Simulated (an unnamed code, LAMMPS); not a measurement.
# Settings and their price: amorphous polyisobutylene (as short chains C22H46) at 500 K (204 atoms)

Density of this cell: 0.778 g/cm³. The cell holds 204 atoms: 66 C and 138 H. Its edges and angles: a = 12.576 Å, b = 12.576 Å, c = 12.576 Å, α = 90.0°, β = 90.0°, γ = 90.0°. 3 polyisobutylene chains of 5 units with methyl end groups placed at random, at 0.778 g/cm³; overlaps pushed apart, then 20 ps at 800 K with MMFF94 bonds, angles, torsions, charges and radii (Halgren, J. Comput. Chem. 17, 490 (1996)) in harmonic and 12-6 forms. Snapshot after 30 ps at 500 K and fixed volume.

Geometry: as built.

Reference run: Kohn-Sham DFT, PBE+D4, PAW (set soft_2), plane waves (unnamed code), cutoff 420 eV, Γ point, fixed occupations.

| Quantity | Value |
| --- | --- |
| r.m.s. force component | 1.114 eV/Å |
| pressure | 2.503 GPa |
| gap (highest filled to lowest empty level) | 4.536 eV |
| SCF cycles | 9 |
| time | 18 s on 8 threads of Arm Neoverse V2, shared host |

**Question.** The same geometry is run again with each of these changes. How far do the results move, and how long does each run take?
- support functions high
- functional r2SCAN+D4 (500 eV)
- cutoff 300 eV
- k-mesh 2×2×2
- crystal.symmetry.detect = false

Each row is set against the plane-wave reference (Kohn-Sham DFT, PBE+D4, PAW (set soft_2), plane waves; r.m.s. force component 1.11 eV/Å). Energies are set beside the reference only for runs with its functional, potentials and electron count. The program adds a Pulay correction for the finite basis to its stress, so pressure follows the cutoff otherwise than in a code without one. Times are for 8 threads of Arm Neoverse V2, shared host. The reference's time includes ELF and grids, which some other runs skip.

| run | Δ force, r.m.s. (meV/Å) | share of r.m.s. force (%) | Δ energy (meV/atom) | Δ pressure (GPa) | Δ gap (eV) | cycles | time | host memory (GiB) |
| --- | --- | --- | --- | --- | --- | --- | --- | --- |
| reference | - | - | - | - | - | 9 | 18 s | 2.5 |
| support functions high | 5.56 | 0.499 | -3.34 | -0.0395 | 2.0e-4 | 16 | 1.9 min | 4.9 |
| functional r2SCAN+D4 (500 eV) | 126 | 11.3 | - | -1.34 | 0.514 | 9 | 35 s | 5.4 |
| cutoff 300 eV | 63.3 | 5.69 | 60.2 | 0.438 | -0.0066 | 9 | 11 s | 1.6 |
| k-mesh 2×2×2 | 0.883 | 0.0793 | -0.0219 | -8.0e-4 | 6.0e-4 | 9 | 2.6 min | 12 |
| crystal.symmetry.detect = false | 0 | 0 | - | 0 | 0 | 9 | 16 s | 2.5 |

The change to functional r2SCAN+D4 (500 eV) moves the forces by 126 meV/Å r.m.s. (11 %). Among numerical settings the force difference runs from 0 meV/Å (crystal.symmetry.detect = false) to 63 meV/Å (cutoff 300 eV). At 204 atoms the run with support functions high takes roughly 6.4 times the time of plane waves (whose run also made extra analyses, so the like-for-like ratio is larger), in 16 SCF cycles against 9. Differences between support functions and plane waves include what basis error the plane-wave run still has. 

[Hosts, paths, dates, database ids (printed as entryN), source tags and the programs' standing remarks are cut or masked in the printed files.]

[The MMFF94 radii named for the starting cell were scaled by 0.96; in molecules described by MMFF94, hydrogen bound to N, O or S took a small fixed 12-6 site in their place.]
